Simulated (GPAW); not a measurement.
# How MnHg absorbs and reflects light

Aim: the dielectric function of MnHg, and the optical constants that follow from it.

Program: GPAW 26.7.0. Level of theory: DFT, RPBE, plane-wave PAW (GPAW data sets), scalar-relativistic, RPA, optical limit. Results are calculated unless marked as measured.

Most raw output is cut from this account.

## 1. Starting point

Symmetry: P4/mmm, No. 123, tetragonal system. Conventional cell: a = 3.288 Å, b = 3.288 Å, c = 3.313 Å, α = 90.00°, β = 90.00°, γ = 90.00°. Nearest to Hg lie 8 Mn at 2.85 Å. Nearest to Mn lie 8 Hg at 2.85 Å. Farther neighbours are not listed.

## 2. Ground state

The self-consistent density comes first; it also tells whether there is a gap, which decides the occupations and the need for a Drude term.

This step: DFT, RPBE, plane-wave PAW (GPAW data sets), scalar-relativistic, ground state (GPAW 26.7.0).

The input, gs.py:

```python
from ase import Atoms
from ase.dft.bandgap import bandgap
from gpaw import GPAW, PW, FermiDirac

atoms = Atoms(['Hg', 'Mn'],
              cell=[[3.288000000000, 0.000000000000, 0.000000000000],
                    [0.000000000000, 3.288000000000, 0.000000000000],
                    [0.000000000000, 0.000000000000, 3.313000000000]],
              scaled_positions=[[0.000000000000, 0.000000000000, 0.000000000000],
                                [0.500000000000, 0.500000000000, 0.500000000000]],
              pbc=[True, True, True])
atoms.set_initial_magnetic_moments([0.0, 4.0])
atoms.calc = GPAW(mode=PW(500), xc='RPBE', kpts={'size': (7, 7, 7), 'gamma': True},
                  occupations=FermiDirac(0.05), maxiter=150, txt='gs.txt')
print('energy (eV)', atoms.get_potential_energy())
print('Fermi level (eV)', atoms.calc.get_fermi_level())
print('valence electrons', atoms.calc.get_number_of_electrons())
print('gap (eV)', bandgap(atoms.calc, output=None)[0])
print('direct gap (eV)', bandgap(atoms.calc, direct=True, output=None)[0])
print('moments', atoms.get_magnetic_moments().round(3).tolist())
atoms.calc.write('gs.gpw')
```

Command:

```sh
$ OMP_NUM_THREADS=1 python gs.py
```

The job ended after 34 s (1 thread of Arm Neoverse V2, shared host; peak memory 0.17 GiB).

This step gave:

* energy: -9.084 eV
* Fermi energy: 8.791 eV
* electrons: 33
* site moments: -0.036, 3.746 μB

There are states at the Fermi level within the smearing, so the occupations stay smeared and the carriers get a Drude term.

## 3. Bands for the response

The response needs many more empty bands than the density does.

This step: DFT, RPBE, plane-wave PAW (GPAW data sets), scalar-relativistic, bands at fixed density (GPAW 26.7.0).

The input, nscf.py:

```python
from ase.dft.bandgap import bandgap
from gpaw import GPAW, FermiDirac

calc = GPAW('gs.gpw').fixed_density(kpts={'size': (12, 12, 12), 'gamma': True}, nbands=43, convergence={'bands': 37},
                                    occupations=FermiDirac(0.05), txt='nscf.txt')
print('gap (eV)', bandgap(calc, output=None)[0])
print('direct gap (eV)', bandgap(calc, direct=True, output=None)[0])
print('top band over the Fermi level (eV)', min(calc.get_eigenvalues(kpt=k)[36] for k in range(len(calc.get_ibz_k_points()))) - calc.get_fermi_level())
calc.write('full.gpw', mode='all')
```

Command:

```sh
$ OMP_NUM_THREADS=1 python nscf.py
```

The job ended after 4.5 min (1 thread; peak memory 0.45 GiB).

## 4. Dielectric function, RPA

Local fields let the induced charge screen the field inside the cell, which as a rule lowers ε, most along directions where the density is uneven.

This step: DFT, RPBE, plane-wave PAW (GPAW data sets), scalar-relativistic, RPA, optical limit (GPAW 26.7.0).

The input, df.py:

```python
from gpaw.response.df import DielectricFunction

df = DielectricFunction('full.gpw', frequencies={'type': 'nonlinear', 'domega0': 0.03, 'omega2': 8},
                        ecut=50,
                        eta=0.05,
                        nbands=37,
                        rate=0.05,
                        txt='df.txt')
for direction in ['x', 'z']:
    df.get_dielectric_function(xc='RPA', direction=direction, filename=f'df_{direction}.csv')
```

Command:

```sh
$ OMP_NUM_THREADS=1 python df.py
```

Elapsed: 54 s, on 1 thread; peak memory 0.29 GiB.

Some rows of df_x.csv (energy; Re and Im without local fields; Re and Im with them):

```text
0.000000, 21034.340366, -0.000000, 21033.925635, -0.000000
0.555532, -156.608197, 47.815633, -156.818841, 47.657974
1.143969, -34.043637, 16.980744, -34.309809, 16.792637
1.768324, -7.400918, 10.094177, -7.365431, 9.861491
2.431988, -1.939442, 7.663266, -1.924616, 7.546895
3.138794, 0.994031, 11.520919, 1.097210, 11.501959
3.893091, 4.797666, 12.044104, 4.821484, 11.885081
4.699832, -9.236498, 13.494839, -9.139631, 14.191535
5.564682, -4.507823, 5.071415, -4.969249, 5.177508
6.494155, -3.593737, 3.367946, -3.683962, 3.255250
7.495775, -1.594245, 2.577644, -1.881578, 2.406123
8.578281, -1.829688, 2.353167, -1.714715, 2.322693
9.751884, -0.963721, 1.046455, -1.047272, 0.980057
11.028587, -0.321231, 1.025299, -0.391056, 0.969711
12.422601, -0.062035, 1.034424, -0.081372, 0.938808
13.950874, 0.144772, 0.988427, 0.112359, 0.889948
15.633783, 0.102871, 0.725282, 0.095214, 0.660783
17.496047, 0.263642, 0.662164, 0.289059, 0.595067
19.567954, 0.478051, 0.743939, 0.496839, 0.652094
```

The Im ε has structure finer than the step of the table below, so its rows give means over 1 eV, whole bins alone (the curve runs from 0.305 to 19.9 eV). Peaks (eV: height): E ∥ x 2.2: 14.5, 4.6: 19.3.

Sum at mesh points, not converged in k. Im ε against photon energy; means over each step:

```
photon energy (eV)  E ∥ x  E ∥ z
                 1   22.9   22.0
                 2   10.0   9.94
                 3   10.0   9.88
                 4   11.4   11.4
                 5   9.03   8.99
                 6   4.13   4.06
                 7   2.95   2.94
                 8   2.31   2.32
                 9   1.73   1.72
                10   1.13   1.12
                11  0.988  0.975
                12  0.921  0.926
                13  0.922  0.905
                14  0.923  0.923
                15  0.887  0.895
                16  0.685  0.681
                17  0.640  0.657
                18  0.547  0.546
                19  0.614  0.625
```

Values under 1 per cm are given as 1; sum at mesh points, not converged in k. The absorption coefficient by photon energy:

```
photon energy (eV)  E ∥ x (1/cm)  E ∥ z (1/cm)
              1.01         6.7e5         6.3e5
              1.99         5.1e5         4.8e5
              3.02         6.9e5         6.3e5
              3.98         1.0e6         1.0e6
              4.98         1.5e6         1.5e6
              6.02         1.2e6         1.2e6
              6.99         1.4e6         1.4e6
              8.03         1.2e6         1.1e6
              9.02         1.3e6         1.3e6
             10.03         1.0e6         9.6e5
             11.03         9.5e5         9.6e5
             12.02         8.3e5         8.0e5
             13.00         8.9e5         8.5e5
             14.04         8.8e5         8.7e5
             14.96         9.6e5         9.7e5
             16.03         8.2e5         8.2e5
             16.96         8.0e5         7.8e5
             18.05         6.8e5         6.4e5
             18.97         7.2e5         7.4e5
```

The Im ε, E ∥ x has structure finer than the step of the table below, so its rows give means over 1 eV, whole bins alone (the curve runs from 0.305 to 19.9 eV). Peaks (eV: height): without local fields 2.2: 14.6, 4.5: 19.0; with local fields 2.2: 14.5, 4.6: 19.3.

Sum at mesh points, not converged in k. Im ε, E ∥ x against photon energy; means over each step:

```
photon energy (eV)  without local fields  with local fields
                 1                  23.1               22.9
                 2                  10.2               10.0
                 3                  10.1               10.0
                 4                  11.5               11.4
                 5                  8.69               9.03
                 6                  4.28               4.13
                 7                  3.03               2.95
                 8                  2.51               2.31
                 9                  1.74               1.73
                10                  1.17               1.13
                11                  1.04              0.988
                12                  1.02              0.921
                13                 0.990              0.922
                14                  1.02              0.923
                15                 0.975              0.887
                16                 0.763              0.685
                17                 0.714              0.640
                18                 0.617              0.547
                19                 0.694              0.614
```

The reflectivity at normal incidence has structure finer than the step of the table below, so its rows give means over 0.5 eV, whole bins alone (the curve runs from 0.305 to 19.9 eV). Peaks (eV: height): E ∥ x 2.24: 58.9, 3.51: 47.5, 4.79: 68.9, 6.55: 58.7, 7.10: 57.4, 9.42: 52.4; E ∥ z 2.21: 56.1, 4.79: 69.2, 7.04: 56.9, 9.15: 50.1.

Sum at mesh points, not converged in k. The reflectivity at normal incidence by photon energy; means over each step:

```
photon energy (eV)  E ∥ x (%)  E ∥ z (%)
               1.0       89.4       87.8
               1.5       76.7       72.3
               2.0       53.7       50.1
               2.5       47.3       43.9
               3.0       40.9       40.0
               3.5       41.3       39.8
               4.0       43.7       42.9
               4.5       52.7       52.2
               5.0       64.6       63.5
               5.5       60.4       59.3
               6.0       51.3       50.7
               6.5       52.2       50.2
               7.0       52.9       52.0
               7.5       48.5       47.5
               8.0       44.4       41.6
               8.5       43.0       43.1
               9.0       49.2       46.9
               9.5       50.1       48.2
              10.0       38.0       35.8
              10.5       35.5       35.0
              11.0       31.2       29.3
              11.5       27.5       25.4
              12.0       19.9       18.5
              12.5       19.3       18.6
              13.0       17.1       15.6
              13.5       15.2       14.4
              14.0       14.2       13.1
              14.5       14.3       13.2
              15.0       14.9       14.5
              15.5       15.9       15.0
              16.0       12.4       11.6
              16.5       10.9       9.95
              17.0       10.4       10.2
              17.5       9.19       8.85
              18.0       7.03       6.40
              18.5       5.63       5.31
              19.0       5.75       5.78
              19.5       5.83       5.74
```

The loss function −Im 1/ε at q → 0 has structure finer than the step of the table below, so its rows give means over 0.5 eV, whole bins alone (the curve runs from 0.305 to 19.9 eV). Peaks (eV: height): E ∥ x 16.03: 1.48; E ∥ z 12.02: 1.17, 12.67: 1.21, 13.34: 1.22, 15.63: 1.51, 16.03: 1.49, 17.28: 1.40.

Sum at mesh points, not converged in k. The loss function −Im 1/ε at q → 0 by energy loss; means over each step:

```
energy loss (eV)    E ∥ x   E ∥ z
             1.0  0.00833  0.0104
             1.5   0.0342  0.0442
             2.0   0.0770  0.0845
             2.5    0.103   0.108
             3.0   0.0967  0.0961
             3.5    0.104   0.104
             4.0   0.0803  0.0805
             4.5   0.0651  0.0651
             5.0   0.0685  0.0712
             5.5    0.100   0.104
             6.0    0.152   0.157
             6.5    0.168   0.178
             7.0    0.162   0.170
             7.5    0.234   0.244
             8.0    0.289   0.311
             8.5    0.280   0.283
             9.0    0.283   0.307
             9.5    0.368   0.391
            10.0    0.609   0.642
            10.5    0.612   0.647
            11.0    0.831   0.869
            11.5    0.964    1.01
            12.0     1.07    1.08
            12.5     1.04    1.06
            13.0     1.07    1.05
            13.5     1.10    1.11
            14.0     1.08    1.06
            14.5     1.04    1.02
            15.0     1.11    1.10
            15.5     1.31    1.31
            16.0     1.38    1.35
            16.5     1.30    1.21
            17.0     1.35    1.33
            17.5     1.38    1.35
            18.0     1.24    1.18
            18.5     1.04   0.991
            19.0     1.02   0.999
            19.5    0.980   0.993
```

At chosen wavelengths:

```
wavelength (nm)   n x    k x  R (%) x   1/α x   n z    k z  R (%) z   1/α z
           1550  1.50  8.766     92.8   14 nm  1.49  8.134     91.8   15 nm
           1064  1.34  5.930     86.8   14 nm  1.33  5.500     85.1   15 nm
            800  1.07  3.897     78.0   16 nm  1.11  3.539     73.9   18 nm
            633  2.07  2.475     46.8   20 nm  2.28  2.302     43.2   22 nm
            405  2.37  2.124     40.3   15 nm  2.45  2.042     39.0   16 nm
            308  2.54  2.510     46.0  9.8 nm  2.62  2.527     46.2  9.7 nm
            248  1.24  2.966     64.1  6.7 nm  1.30  2.906     62.2  6.8 nm
```

A polished face would reflect 51 % of daylight and look faintly yellow-green (CIE x = 0.329, y = 0.362 under D65).

## 5. Outcome

At this level (RPBE, RPA) MnHg is a metal. The mesh is too coarse to trust the carriers' weight, the reflectivity or the colour to better than tens of per cent. A polished face would reflect 51 % of daylight and look faintly yellow-green (CIE x = 0.329, y = 0.362 under D65). The carriers' damping of 0.05 eV is typed, not computed; it shapes the response at the lowest energies. Spin-orbit coupling is left out although heavy atoms are present. The magnetic state comes from one start and need not be the lowest. In this version of GPAW the matrix elements of the optical limit are incomplete, which can lower ε − 1 by up to a tenth where first-row anions or d states rule, and shift it by more in d metals. GPAW's carrier term has the form −ωp²/(ω + i·rate)², which damps like twice the rate and fails at low energy, so the curves leave the lowest energies out. The sum runs over mesh points 0.16 Å⁻¹ apart with no interpolation, so peaks are partly noise of the mesh, and the Drude plasma energy, a sum over the Fermi surface, isn't converged.

[Machine, clock and banner lines and Python warnings are left out of the logs.]

[Logs are printed without paths, hosts, clocks, repeated set-up lines and the standing remarks that a program may print on its own settings, such as how far it seeks lower states.]

[Hosts, paths, dates, database ids (printed as entryN), source tags and the programs' standing remarks are cut or masked in the printed files.]
